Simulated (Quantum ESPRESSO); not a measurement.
Two runs for the O K edge of atom 2 in LiTiO2 (R-3m). Run A: Quantum ESPRESSO XSpectra, LDA + U (Ti 3 eV), excited-electron core hole (neutral cell), 16-atom cell with 5.8 Å between holes, 6×6×6 k points, dipole transitions, Lorentzian half width 0.4 eV. Run B differs in one choice.

Energy from the energy zero of the input (xe0, at the border of filled and empty states); intensity scaled to a mean of 1 over the first 20 eV:

```tsv
E (eV)	A	B
-2.00	0.07	0.05
-1.25	0.11	0.08
-0.50	0.23	0.18
0.25	0.75	0.80
1.00	0.91	0.94
1.75	0.85	0.86
2.50	0.99	0.92
3.25	1.67	1.85
4.00	0.79	0.69
4.75	0.87	0.85
5.50	1.36	1.33
6.25	1.60	1.56
7.00	1.74	1.66
7.75	1.80	1.75
8.50	2.23	1.85
9.25	1.66	1.53
10.00	1.06	1.21
10.75	1.03	1.12
11.50	1.36	1.14
12.25	1.24	1.04
13.00	0.80	0.84
13.75	0.52	0.68
14.50	0.40	0.59
15.25	0.46	0.57
16.00	0.57	0.56
16.75	0.44	0.55
17.50	0.57	0.53
18.25	0.48	0.51
19.00	0.38	0.49
19.75	0.31	0.48
20.50	0.30	0.49
21.25	0.42	0.53
22.00	0.53	0.56
22.75	0.62	0.60
23.50	0.62	0.64
24.25	0.60	0.68
25.00	0.60	0.73
25.75	0.78	0.78
26.50	1.05	0.84
27.25	1.13	0.89
28.00	1.30	0.93
28.75	1.17	0.95
29.50	1.11	0.96
30.25	1.30	0.95
31.00	1.36	0.93
31.75	1.21	0.88
```

What was changed?
a) the radius of the reconstruction
b) the broadening
c) the plane-wave cutoff
d) the volume of the cell

(b): run B changes the broadening from Lorentzian half width 0.4 eV to Lorentzian half width 0.3 eV up to 4 eV, rising linearly to 2.5 eV at 25 eV. The scaled spectrum changes by 12 % r.m.s. Another feature, at 3.1 eV (2.01), becomes the highest below 16 eV; the one at 8.4 eV (2.24) is now at 8.3 eV (1.87). Other settings could leave a like mark; this is the one that was changed.

Measured cost of this study's runs, whether or not they are used above (LDA+U, LiTiO2, cutoff 52 Ry), on shared hosts:

| program | run | atoms | k-mesh | core hole | hardware | wall time |
| --- | --- | --- | --- | --- | --- | --- |
| Quantum ESPRESSO's pw.x | SCF | 4 | 11×11×11 | – | 4 MPI ranks of Arm Neoverse V2 | 3.3 min |
| Quantum ESPRESSO's pw.x | SCF | 16 | 5×5×5 | XCH | 4 MPI ranks of Arm Neoverse V2 | 6.6 min |
| Quantum ESPRESSO's xspectra.x | absorption spectrum | 16 | 6×6×6 | XCH | 4 MPI ranks of Arm Neoverse V2 | 7.4 min |
| Quantum ESPRESSO's xspectra.x | a stored spectrum broadened anew | 16 | 6×6×6 | XCH | 1 thread of Arm Neoverse V2 | 6.2 s |

Each time is that of one step. Some steps read the files of earlier runs, which need not all be listed here.

[Banner, clock and machine lines of the logs are left out without a mark of their own.]

[Logs are printed without paths, hosts, clocks, repeated set-up lines and the standing remarks that a program may print on its own settings, such as how far it seeks lower states.]

[Hosts, paths, dates, database ids (printed as entryN), source tags and the programs' standing remarks are cut or masked in the printed files.]

[Lists of maxima count a maximum above −3 eV only where it reaches 4 % of the highest in the window and stands out from its surroundings by 2 % of it (1.5 % where it reaches 55 %); shoulders and weaker maxima are passed over, and of the rest the first, up to two pre-edge ones and the few strongest are named.]

[This study's Quantum ESPRESSO runs used version 7.5.]
